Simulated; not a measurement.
## BP (F-43m): H_P, q = +1

How does the lattice of BP (F-43m) respond to H_P at charge +1, and which states lie at the filling edge? The model is a cell of 54 host atoms with 1 P taken out and 1 H put in.

Calculated with an electronic-structure code; plane-wave PAW DFT, r2SCAN; relaxation and single points of a defect supercell at fixed charge in a uniform background.

**1. The structure**

The cell holds 54 atoms: 27 B, 26 P and 1 H. Its edges and angles: a = 9.623 Å, b = 9.623 Å, c = 9.623 Å, α = 60.0°, β = 60.0°, γ = 60.0°. It derives from BP (space group F-43m). Nearest the centre at fractional (0.250, 0.583, 0.583): H10 at 0.00 Å, B35 at 1.96 Å, B29 at 1.96 Å, B17 at 1.96 Å, B33 at 1.96 Å, P28 at 3.21 Å, P14 at 3.21 Å, P6 at 3.21 Å. The cell carries charge +1.

As a file:

```xyz
54
Lattice="0.0000 6.8046 6.8046 6.8046 0.0000 6.8046 6.8046 6.8046 0.0000" Properties=species:S:1:pos:R:3 pbc="T T T"
B     0.0000    0.0000    0.0000
P     3.4023    3.4023    3.4023
B     2.2682    2.2682    0.0000
P     5.6705    5.6705    3.4023
B     4.5364    4.5364    0.0000
P     7.9386    7.9386    3.4023
B     2.2682    0.0000    2.2682
P     5.6705    3.4023    5.6705
B     4.5364    2.2682    2.2682
H     7.9386    5.6705    5.6705
B     6.8046    4.5364    2.2682
P    10.2068    7.9386    5.6705
B     4.5364    0.0000    4.5364
P     7.9386    3.4023    7.9386
B     6.8046    2.2682    4.5364
P    10.2068    5.6705    7.9386
B     9.0727    4.5364    4.5364
P    12.4750    7.9386    7.9386
B     0.0000    2.2682    2.2682
P     3.4023    5.6705    5.6705
B     2.2682    4.5364    2.2682
P     5.6705    7.9386    5.6705
B     4.5364    6.8046    2.2682
P     7.9386   10.2068    5.6705
B     2.2682    2.2682    4.5364
P     5.6705    5.6705    7.9386
B     4.5364    4.5364    4.5364
P     7.9386    7.9386    7.9386
B     6.8046    6.8046    4.5364
P    10.2068   10.2068    7.9386
B     4.5364    2.2682    6.8046
P     7.9386    5.6705   10.2068
B     6.8046    4.5364    6.8046
P    10.2068    7.9386   10.2068
B     9.0727    6.8046    6.8046
P    12.4750   10.2068   10.2068
B     0.0000    4.5364    4.5364
P     3.4023    7.9386    7.9386
B     2.2682    6.8046    4.5364
P     5.6705   10.2068    7.9386
B     4.5364    9.0727    4.5364
P     7.9386   12.4750    7.9386
B     2.2682    4.5364    6.8046
P     5.6705    7.9386   10.2068
B     4.5364    6.8046    6.8046
P     7.9386   10.2068   10.2068
B     6.8046    9.0727    6.8046
P    10.2068   12.4750   10.2068
B     4.5364    4.5364    9.0727
P     7.9386    7.9386   12.4750
B     6.8046    6.8046    9.0727
P    10.2068   10.2068   12.4750
B     9.0727    9.0727    9.0727
P    12.4750   12.4750   12.4750
```

Known beforehand: the electronic dielectric constant, 9.31, and the static one, 9.42, computed on the host (DFPT, PBEsol, on the r2SCAN cell), and a cell off the functional's own equilibrium shifts the ionic part.

The cell's shortest repeat is 9.6 Å.

The run is spin-polarised, with the moment locked to 1 μB.

**2. Geometry, r2SCAN**

Random displacements of about 0.05 Å break the site symmetry at the start, so that the relaxation can reach a distorted minimum if there is one. Forces are taken on a 2×2×2 shifted mesh. The cell holds 1 electron fewer than the neutral one, with a uniform background that keeps it neutral on the whole. The electron count is odd, so at least one spin is unpaired; this run locks the moment at 1 μB.

File qp1_M1.relax/input.yaml:

```yaml
crystal:
  lattice:
    - [0.0, 2.26818541, 2.26818541]
    - [2.26818541, 0.0, 2.26818541]
    - [2.26818541, 2.26818541, 0.0]
  atoms:
    - { symbol: B, position: [0.0, 0.0, 0.0] }
    - { symbol: P, position: [0.75, 0.75, 0.75] }
  supercell: [3, 3, 3]
  defects: [{ substitution: { at: 9, symbol: H } }]
total_charge: 1
basis:
  ecutwfc: 500
  xc_grid: 2
hamiltonian:
  xc: r2scan
  pseudopotentials: { kind: paw, paw: { folder: soft_1 } }
kpoints:
  mp_grid: { grid: [2, 2, 2], shift: [0.5, 0.5, 0.5] }
magnetization:
  spin_polarized: true
  initial_magnetization: 1
  spin_locking: { lock_magnetization: hard }
scf:
  occupations: { method: fixed }
  max_iter: 80
output:
  forces: true
  charged_corrections: { epsilon: 9.31, static_epsilon: 9.42 }
relax:
  f_tol: 0.02
  max_steps: 80
  random_displacement: { amplitude: 0.05, seed: 3559 }
checkpoint:
  write: "../qp1_M1.relax.run"
  compress: false
  write_wavefunctions: true
  write_every: 100000
```

On the command line:

```bash
$ dft run input.yaml --threads 4 --pin off --max-ram 7536MiB --backend cpu --events-out ev --progress --plain --runs-dir out
```

Numbers of over 12 decimals in the logs are rounded to 6 here.

The program printed:

```text
[... repeated set-up lines and file paths are left out, and long positions are rounded to six places ...]
Warning: This run holds its total moment fixed (magnetization.spin_locking.lock_magnetization: hard) and mixes its density by anderson or broyden (scf.mixing.algorithm, typed or taken by auto). [...]
Engine: dft, aarch64-unknown-linux-gnu
Pseudopotentials: kind: paw
Pseudopotential: B, paw, valence charge 3, recommended cutoff 500 eV (meta_gga), soft_1/B.paw
Pseudopotential: P, paw, valence charge 5, recommended cutoff 500 eV (meta_gga), soft_1/P.paw
Pseudopotential: H, paw, valence charge 1, recommended cutoff 500 eV (meta_gga), soft_1/H.paw
Functional definition: r2SCAN
  parameter k0 = 0.174
  parameter k1 = 0.065
  parameter a1 = 4.9479
  exchange = r2scan_x(k0 = k0, k1 = k1, a1 = a1)
  correlation = r2scan_c
Crystal: 54 atoms, lattice volume = 630.129 Å³
Basis set: ecut = 500 eV, 16049 PW (Γ), exchange–correlation on 144×144×144 points (8 copies of the dense FFT grid, shifted against one another)
Bands: 160, of which v1, the nominal top of the filled ones, is band 106 counted from 1 (105 counted from 0)
Symmetry: 1 space group operations
k-points: 4 of 8 (time reversal used)
Non-local potential: B, projectors of the file, l = 0: 2, l = 1: 2, l = 2: 1
Non-local potential: P, projectors of the file, l = 0: 2, l = 1: 2, l = 2: 1
Non-local potential: H, projectors of the file, l = 0: 2, l = 1: 1
PAW form: soft (Blöchl's): semilocal exchange-correlation on the pseudo side does not see the compensation charge
PAW frozen core: B, regenerated for the run's functional (the file was generated under x = pbe(κ = 0.804, μ = 0.219515), c = pbe(β = 0.066725))
PAW frozen core: P, regenerated for the run's functional (the file was generated under x = pbe(κ = 0.804, μ = 0.219515), c = pbe(β = 0.066725))
PAW one-centre angular grid: B, 302 points (default); XC on 223 of its mesh's 2233 points in the sphere
PAW one-centre angular grid: P, 302 points (default); XC on 160 Gauss nodes
PAW one-centre angular grid: H, 302 points (default); XC on 160 Gauss nodes
Starting moments: Σ|m| = 1 μB on 54 of 54 sites
Initial wavefunctions: pseudopotential atomic-orbital guess
Functional: x = r2scan, c = r2scan; τ floored in thin density (d = 2e-4 eV/Å³)
SCF iter   1: F=—  HF=-24018.413800 eV  |F-HF|=—  |Δ(HF+E_count)|=         —  Δρ=4.22e-2 (↑4.17e-2 ↓4.22e-2)  dr2=4.72e1  dr2_τ=1.32e0  dr2_m=3.91e-2  M=1.000 μB ∫|m|=1.008 μB  β_m=1.20  ethr=3.10e-3  ⟨swp⟩=5.4  Hψ=4748  notcnv=0  defer=400
preconditioner: auto → Resta (q_TF=auto, 2.274 Å⁻¹)  ε∞=4.4  [insulator: Δε(μ)=0.229 eV  Ē_g=11.574 eV  n_scr=136 (ndim 8)  ℏωp=21.5 eV  f_vac=0.000  ε∞_Penn≈4.4]
spin=Collinear: Resta preconditioning applied to the charge; magnetization (m = ρ↑ − ρ↓) channel mixes plain (no charge-response kernel on spin).
SCF iter   2: F=—  HF=-24012.288075 eV  |F-HF|=—  |Δ(HF+E_count)|=    6.13e0  Δρ=2.92e-2 (↑2.90e-2 ↓2.92e-2)  dr2=2.15e1  dr2_τ=4.58e-2  dr2_m=2.25e-3  M=1.000 μB ∫|m|=1.146 μB  β_m=1.20  ethr=3.10e-3  ⟨swp⟩=2.0  Hψ=2018  notcnv=0  defer=414  κ⁻¹=1.0e0(r=1)
SCF iter   3: F=—  HF=-24009.243880 eV  |F-HF|=—  |Δ(HF+E_count)|=    3.04e0  Δρ=1.02e-2 (↑1.02e-2 ↓1.02e-2)  dr2=2.41e0  dr2_τ=9.00e-3  dr2_m=6.05e-4  M=1.000 μB ∫|m|=1.363 μB  β_m=1.20  ethr=3.10e-3  ⟨swp⟩=3.0  Hψ=1779  notcnv=0  defer=414  κ⁻¹=6.1e-2(r=2)
SCF iter   4: F=—  HF=-24009.166076 eV  |F-HF|=—  |Δ(HF+E_count)|=   7.78e-2  Δρ=5.02e-3 (↑5.02e-3 ↓4.96e-3)  dr2=6.75e-1  dr2_τ=1.83e-3  dr2_m=1.24e-4  M=1.000 μB ∫|m|=1.384 μB  β_m=1.20  ethr=1.14e-3  ⟨swp⟩=2.4  Hψ=1421  notcnv=0  defer=419  κ⁻¹=7.5e-3(r=3)
SCF iter   5: F=—  HF=-24009.140909 eV  |F-HF|=—  |Δ(HF+E_count)|=   2.52e-2  Δρ=1.10e-3 (↑1.10e-3 ↓9.87e-4)  dr2=2.31e-2  dr2_τ=4.62e-4  dr2_m=1.92e-4  M=1.000 μB ∫|m|=1.333 μB  β_m=1.20  ethr=3.20e-4  ⟨swp⟩=2.9  Hψ=1949  notcnv=0  defer=420  κ⁻¹=1.6e-4(r=4)
SCF iter   6: F=—  HF=-24009.144423 eV  |F-HF|=—  |Δ(HF+E_count)|=   3.51e-3  Δρ=7.16e-4 (↑6.77e-4 ↓7.16e-4)  dr2=7.86e-3  dr2_τ=1.15e-4  dr2_m=2.89e-5  M=1.000 μB ∫|m|=1.360 μB  β_m=1.20  ethr=1.10e-5  ⟨swp⟩=3.4  Hψ=1517  notcnv=0  defer=420  κ⁻¹=1.4e-4(r=5)
SCF iter   7: F=—  HF=-24009.147988 eV  |F-HF|=—  |Δ(HF+E_count)|=   3.57e-3  Δρ=3.14e-4 (↑2.91e-4 ↓3.14e-4)  dr2=1.33e-3  dr2_τ=2.41e-5  dr2_m=8.03e-6  M=1.000 μB ∫|m|=1.370 μB  β_m=1.20  ethr=3.72e-6  ⟨swp⟩=2.8  Hψ=2133  notcnv=0  defer=420  κ⁻¹=1.5e-5(r=6)
SCF iter   8: F=—  HF=-24009.148677 eV  |F-HF|=—  |Δ(HF+E_count)|=   6.89e-4  Δρ=1.51e-4 (↑1.51e-4 ↓1.37e-4)  dr2=2.51e-4  dr2_τ=5.45e-6  dr2_m=3.87e-6  M=1.000 μB ∫|m|=1.360 μB  β_m=1.20  ethr=6.29e-7  ⟨swp⟩=2.1  Hψ=1539  notcnv=0  defer=420  κ⁻¹=7.1e-6(r=7)
SCF iter   9: F=—  HF=-24009.148872 eV  |F-HF|=—  |Δ(HF+E_count)|=   1.94e-4  Δρ=3.23e-5 (↑3.23e-5 ↓3.23e-5)  dr2=2.33e-5  dr2_τ=2.11e-7  dr2_m=6.18e-7  M=1.000 μB ∫|m|=1.360 μB  β_m=1.20  ethr=1.19e-7  ⟨swp⟩=2.1  Hψ=1583  notcnv=0  defer=420  κ⁻¹=9.7e-7(r=8)
SCF iter  10: F=—  HF=-24009.148875 eV  |F-HF|=—  |Δ(HF+E_count)|=   3.61e-6  Δρ=1.45e-5 (↑1.34e-5 ↓1.45e-5)  dr2=4.01e-6  dr2_τ=1.01e-7  dr2_m=1.10e-7  M=1.000 μB ∫|m|=1.360 μB  β_m=1.20  ethr=4.74e-9  ⟨swp⟩=4.6  Hψ=3560  notcnv=0  κ⁻¹=3.8e-7(r=8)
SCF iter  11: F=—  HF=-24009.148875 eV  |F-HF|=—  |Δ(HF+E_count)|=   9.90e-8  Δρ=6.75e-6 (↑6.75e-6 ↓5.95e-6)  dr2=8.23e-7  dr2_τ=3.45e-8  dr2_m=3.94e-8  M=1.000 μB ∫|m|=1.360 μB  β_m=1.20  ethr=1.90e-9  ⟨swp⟩=3.8  Hψ=2823  notcnv=0  κ⁻¹=4.2e-7(r=8)
SCF iter  12: F=-24009.148875 eV  HF=-24009.148875 eV  |F-HF|=1.39e-7  |Δ(HF+E_count)|=   3.13e-8  Δρ=3.42e-6 (↑3.41e-6 ↓3.42e-6)  dr2=2.40e-7  dr2_τ=1.08e-8  dr2_m=3.82e-9  M=1.000 μB ∫|m|=1.360 μB  ethr=3.90e-10  ⟨swp⟩=3.4  Hψ=2746  notcnv=0
SCF 1 converged in 12 iterations: F = -24009.148875 eV  dr2 = 2.40e-7
  greatest PAW one-centre occupation: 0.764 electrons in one spin orbital (limit 2), on the P atom at site 5 (counted from 0), in its partial waves of l = 0
relax step   1: F+E_penalty+E_count = -24009.14887498 eV  Δ(F+E_penalty+E_count) = +0.000e0 eV  max|allowed force component| = 1.935e0 eV/Å  Δτ_max = 0.0000 Å  (12 SCF iters, dr2 threshold 1.00e-5 eV, accepted)
[... the SCF cycles and remarks between the steps are left out from here to the last step ...]
relax step   2: F+E_penalty+E_count = -24010.59434690 eV  Δ(F+E_penalty+E_count) = -1.445e0 eV  max|allowed force component| = 1.060e0 eV/Å  Δτ_max = 0.1655 Å  (9 SCF iters, dr2 threshold 1.00e-4 eV, accepted)
[...]
relax step   7: F+E_penalty+E_count = -24011.94068760 eV  Δ(F+E_penalty+E_count) = -5.302e-2 eV  max|allowed force component| = 1.173e-1 eV/Å  Δτ_max = 0.1157 Å  (8 SCF iters, dr2 threshold 1.00e-4 eV, accepted)
relax step   8: F+E_penalty+E_count = -24011.94208303 eV  Δ(F+E_penalty+E_count) = -1.395e-3 eV  max|allowed force component| = 1.390e-2 eV/Å  Δτ_max = 0.0072 Å  (8 SCF iters, dr2 threshold 8.60e-7 eV, accepted)
iter 1 solved again at ethr=3.62e-11 eV; its pass at ethr=3.10e-3 eV (dr2=7.64e-8 eV) is discarded
SCF iter   1: F=—  HF=-24011.942083 eV  |F-HF|=—  |Δ(HF+E_count)|=         —  Δρ=1.57e-6 (↑1.57e-6 ↓1.23e-6)  dr2=7.64e-8  dr2_τ=2.74e-10  dr2_m=1.78e-9  M=1.000 μB ∫|m|=1.261 μB  β_m=1.20  ethr=3.62e-11  ⟨swp⟩=1.0  Hψ=3024  notcnv=0  defer=420
SCF iter   2: F=—  HF=-24011.942083 eV  |F-HF|=—  |Δ(HF+E_count)|=   9.31e-9  Δρ=1.17e-6 (↑1.17e-6 ↓9.37e-7)  dr2=4.88e-8  dr2_τ=1.26e-10  dr2_m=4.99e-10  M=1.000 μB ∫|m|=1.261 μB  β_m=1.20  ethr=3.62e-11  ⟨swp⟩=1.9  Hψ=3313  notcnv=0  κ⁻¹=1.0e0(r=1)
SCF iter   3: F=—  HF=-24011.942083 eV  |F-HF|=—  |Δ(HF+E_count)|=  8.99e-10  Δρ=5.72e-7 (↑4.72e-7 ↓5.72e-7)  dr2=5.27e-9  dr2_τ=8.96e-11  dr2_m=6.88e-10  M=1.000 μB ∫|m|=1.261 μB  β_m=1.20  ethr=2.31e-11  ⟨swp⟩=4.0  Hψ=3371  notcnv=0  κ⁻¹=1.7e-2(r=2)
SCF iter   4: F=-24011.942083 eV  HF=-24011.942083 eV  |F-HF|=3.09e-10  |Δ(HF+E_count)|=   6.13e-9  Δρ=3.88e-7 (↑3.88e-7 ↓3.02e-7)  dr2=4.31e-9  dr2_τ=2.12e-11  dr2_m=1.89e-10  M=1.000 μB ∫|m|=1.261 μB  ethr=2.50e-12  ⟨swp⟩=3.5  Hψ=2708  notcnv=0
SCF 9 converged in 4 iterations: F = -24011.942083 eV  dr2 = 4.31e-9
relax step   9: F+E_penalty+E_count = -24011.94208307 eV  Δ(F+E_penalty+E_count) = -3.243e-8 eV  max|allowed force component| = 1.390e-2 eV/Å  Δτ_max = 0.0000 Å  (4 SCF iters, accepted)
NSCF: frozen V_eff on 4 k-points
the band table was solved once a step of the walk had ended and its energy, with any forces and stress, was formed, with the checks that follow a solve (8052 applications of the Hamiltonian). They found nothing against the state; [...]
iter 1 solved again at ethr=2.03e-12 eV; its pass at ethr=3.10e-3 eV (dr2=4.28e-9 eV) is discarded
SCF iter   1: F=—  HF=-24011.942083 eV  |F-HF|=—  |Δ(HF+E_count)|=         —  Δρ=3.88e-7 (↑3.88e-7 ↓3.01e-7)  dr2=4.28e-9  dr2_τ=2.11e-11  dr2_m=1.89e-10  M=1.000 μB ∫|m|=1.261 μB  β_m=1.20  ethr=2.03e-12  ⟨swp⟩=2.0  Hψ=4316  notcnv=0
SCF iter   2: F=-24011.942083 eV  HF=-24011.942083 eV  |F-HF|=7.71e-10  |Δ(HF+E_count)|=   1.19e-9  Δρ=3.09e-7 (↑3.09e-7 ↓2.15e-7)  dr2=3.24e-9  dr2_τ=8.92e-12  dr2_m=6.49e-11  M=1.000 μB ∫|m|=1.261 μB  ethr=2.03e-12  ⟨swp⟩=2.5  Hψ=2160  notcnv=0
SCF 10 converged in 2 iterations: F = -24011.942083 eV  dr2 = 3.24e-9
NSCF: frozen V_eff on 4 k-points
the band table was solved once a step of the walk had ended and its energy, with any forces and stress, was formed, with the checks that follow a solve (4856 applications of the Hamiltonian). They found nothing against the state; [...]
SCF converged after 2 iterations
Stability not checked: this state was not tested for a lower state beside it, because the mixer in use, unlike msr1, does not test its closes by its own steps (another_mixer; see scf.mixing.algorithm and scf.lower_state_search)
Magnetization: 1.0000 μB (106.0000 up, 105.0000 down)
Absolute magnetization: 1.2659 μB (∫|ρ↑−ρ↓|, with the PAW one-centre terms)
Spin contamination: 0.0281 ħ² per cell (⟨S²⟩ above its minimum at these occupations)
Per-site moments (μB) at R_I (Å): [(0.000754483, 0.809062), (-0.000844174, 0.809840), (0.00275782, 0.807610), [... 51 left out ...]
Free energy (F): -24011.942083 eV
Harris-Foulkes:  -24011.942083 eV  (|F-HF|=7.71e-10)
Internal energy: -24011.942083 eV  (E = F + TS)
E sigma→0 (E₀):  -24011.942083 eV
Fermi energy:    9.014913 (↑ 9.014913, ↓ 8.441042) eV
--- Per-component energies (eV) ---
  E_band       = 431.242580
  E_kinetic    = 3178.684271
  E_local      = -1832.934962  (includes V_loc(G=0)·N_el)
  E_nonlocal   = 1019.612073
  E_hartree    = 537.133029
  E_xc         = -2667.287740
  E_vxc        = -2869.976022  (∫ρ·V_xc dr)
  E_paw        = -16865.979413  (= ΣΔE_a)
  E_vpaw       = -268.778757  (= ΣTr[D̂ρ^β])
  E_aug_tail   = -0.000071  (compensation charges beyond the density's cutoff)
  E_vtau       = 130.370334  (kinetic-family band-sum trace: ∫τ·v_τ [+ j·A + Jᵃ·Aᵃ] dr)
  E_ewald      = -7378.309433
  E_core_change = -2.859838  (= ΣΔE_core)
  E_smearing   = -0.000000  (= −TS)
  E_closure    = 0.000000  (closes the sum)
  E_deformation_potential = 15.909525  (in the stress; not in F)
  Σ components = -24011.942083   (vs F -24011.942083, Δ=0.00e0)
--- Forces (eV/Å), atoms counted from 1 ---
  atom   1  B      0.00036608     0.00011491    -0.00110219
  atom   2  P      0.00057063    -0.00162611     0.00028163
  [... 5 atoms left out ...]
  atom   8  P     -0.00846335    -0.01367054    -0.00216995
  [... 1 atom left out ...]
  atom  10  H      0.00035133     0.00057347     0.00379009
  [... 3 atoms left out ...]
  atom  14  P      0.00796439    -0.00041372    -0.00210074
  [... 1 atom left out ...]
  atom  16  P     -0.00094298    -0.00809708    -0.00320027
  atom  17  B      0.00071618    -0.00017580    -0.00543643
  [... 4 atoms left out ...]
  atom  22  P      0.00728464    -0.00816339    -0.00857698
  [... 3 atoms left out ...]
  atom  26  P     -0.01092064     0.00383361     0.01383915
  [... 2 atoms left out ...]
  atom  29  B     -0.00037551     0.00886026    -0.00369002
  [... 3 atoms left out ...]
  atom  33  B     -0.00868272    -0.00357829    -0.00040772
  [... 1 atom left out ...]
  atom  35  B      0.00367569     0.00688044     0.00025030
  [... 19 atoms left out ...]
  max |Σ_I F_I| component: 3.77e-3 eV/Å
--- Charged-cell corrections in eV (Makov–Payne, q = +1.000 e, ε = 9.420) ---
  F (periodic)     = -24011.942083  (uncorrected; the corrections below are reported, never added to it)
  E_corr1          = +0.257494  (monopole, q²α_M/2εL)
  F Makov-Payne    = -24011.684589  (F + E_corr1; no measured alignment; for a localised charge, not one spread in a band: unchecked)
  no potential alignment in this run, which stands beside a crystal: run the host's input off dft write-host-input, and read the two finished runs by dft place-levels (neither reads a slab, a wire or a sheet, whose cell leaves a vacuum)
--- Band table (eV; the first three rows and the last of 8) ---
  k-point 0 ↑: bands = ["-7.2047", "-6.1962", "-5.6011", "-5.5694", [... 152 left out ...] "15.2807", "15.5355", "15.5721", "15.7845"]
  k-point 1 ↑: bands = ["-6.8704", "-6.5252", "-6.1729", "-5.8827", [... 152 left out ...] "15.2871", "15.3590", "15.4858", "15.5388"]
  [... further k-points left out ...]
--- Relaxed structure (9 steps of the walk, 9 accepted, 0 SCFs on fresh bases) ---
  F+E_penalty+E_count = -24011.94208307 eV   max|allowed force component| = 1.390e-2 eV/Å
  atoms:
    - { symbol: B, position: [-0.000521, 0.002010, -0.000332] }
    - { symbol: P, position: [0.249469, 0.252390, 0.249260] }
    [... 5 atoms left out ...]
    - { symbol: P, position: [0.248110, 0.583105, 0.252057] }
    [... 1 atom left out ...]
    - { symbol: H, position: [0.281280, 0.487404, 0.614960] }
    [... 3 atoms left out ...]
    - { symbol: P, position: [0.248153, 0.920634, 0.250520] }
    [... 1 atom left out ...]
    - { symbol: P, position: [0.248177, 0.920768, 0.581534] }
    - { symbol: B, position: [-0.037154, 0.681129, 0.678504] }
    [... 4 atoms left out ...]
    - { symbol: P, position: [0.581675, 0.252722, 0.582997] }
    [... 3 atoms left out ...]
    - { symbol: P, position: [0.584278, 0.583247, 0.251672] }
    [... 2 atoms left out ...]
    - { symbol: B, position: [0.333551, 0.332251, 0.666966] }
    [... 3 atoms left out ...]
    - { symbol: B, position: [0.345040, 0.681115, 0.296435] }
    [... 1 atom left out ...]
    - { symbol: B, position: [0.344635, 0.681349, 0.677994] }
    [... 19 atoms left out ...]
```

Run time: 9.2 min. Hardware: 4 threads of Arm Neoverse V1, shared host; peak memory 3.5 GiB.

The steps of the relaxation:

| step | energy less that of the first step (eV) | largest force component (eV/Å) |
| --- | --- | --- |
| 1 | 0.0000 | 1.9349 |
| 2 | -1.4455 | 1.0604 |
| 3 | -1.9589 | 0.6928 |
| 4 | -2.3153 | 1.0584 |
| 5 | -2.6333 | 0.5522 |
| 6 | -2.7388 | 0.8380 |
| 7 | -2.7918 | 0.1173 |
| 8 | -2.7932 | 0.0139 |
| 9 | -2.7932 | 0.0139 |

The atoms that moved most (Å, from the sites as typed, ahead of the random displacement, the mean shift of all atoms taken out):

| atom | dx | dy | dz | length |
| --- | --- | --- | --- | --- |
| H10 | -0.443 | 0.429 | -0.444 | 0.760 |
| B17 | 0.174 | -0.171 | -0.159 | 0.291 |
| B33 | -0.158 | -0.171 | 0.173 | 0.290 |
| B35 | 0.172 | 0.155 | 0.172 | 0.288 |
| P14 | 0.025 | -0.008 | 0.010 | 0.028 |
| P52 | 0.010 | -0.008 | 0.025 | 0.028 |
| P16 | 0.010 | -0.024 | 0.011 | 0.028 |
| B23 | 0.015 | -0.003 | 0.015 | 0.021 |

The largest force component ends at 0.0139 eV/Å, within the tolerance of 0.02 eV/Å. The energy fell by 2.79 eV, counted from the randomly displaced start.

Neighbours of H10 at the end:

| atom | distance (Å) |
| --- | --- |
| B29 | 1.219 |
| P4 | 2.604 |
| B17 | 2.606 |
| B33 | 2.607 |
| P6 | 2.612 |
| P22 | 2.613 |
| B35 | 2.620 |
| P46 | 3.278 |
| P8 | 3.279 |
| P48 | 3.291 |
| P26 | 3.293 |
| P12 | 3.300 |
| P28 | 3.301 |

Among the atoms that came to bonding distance: B29–H10 1.22 Å (from 1.96).

(Part 1 of 2 ends here.)

[Logs are printed without paths, hosts, clocks, repeated set-up lines and the standing remarks that a program may print on its own settings, such as how far it seeks lower states.]

[Hosts, paths, dates, database ids (printed as entryN), source tags and the programs' standing remarks are cut or masked in the printed files.]

[A defect's name tells the site on which it was built; relaxed atoms can leave that site.]

[For some hosts the program warned that the k-mesh of the response run may be too coarse for force constants and the static dielectric constant; such warnings are not shown here.]
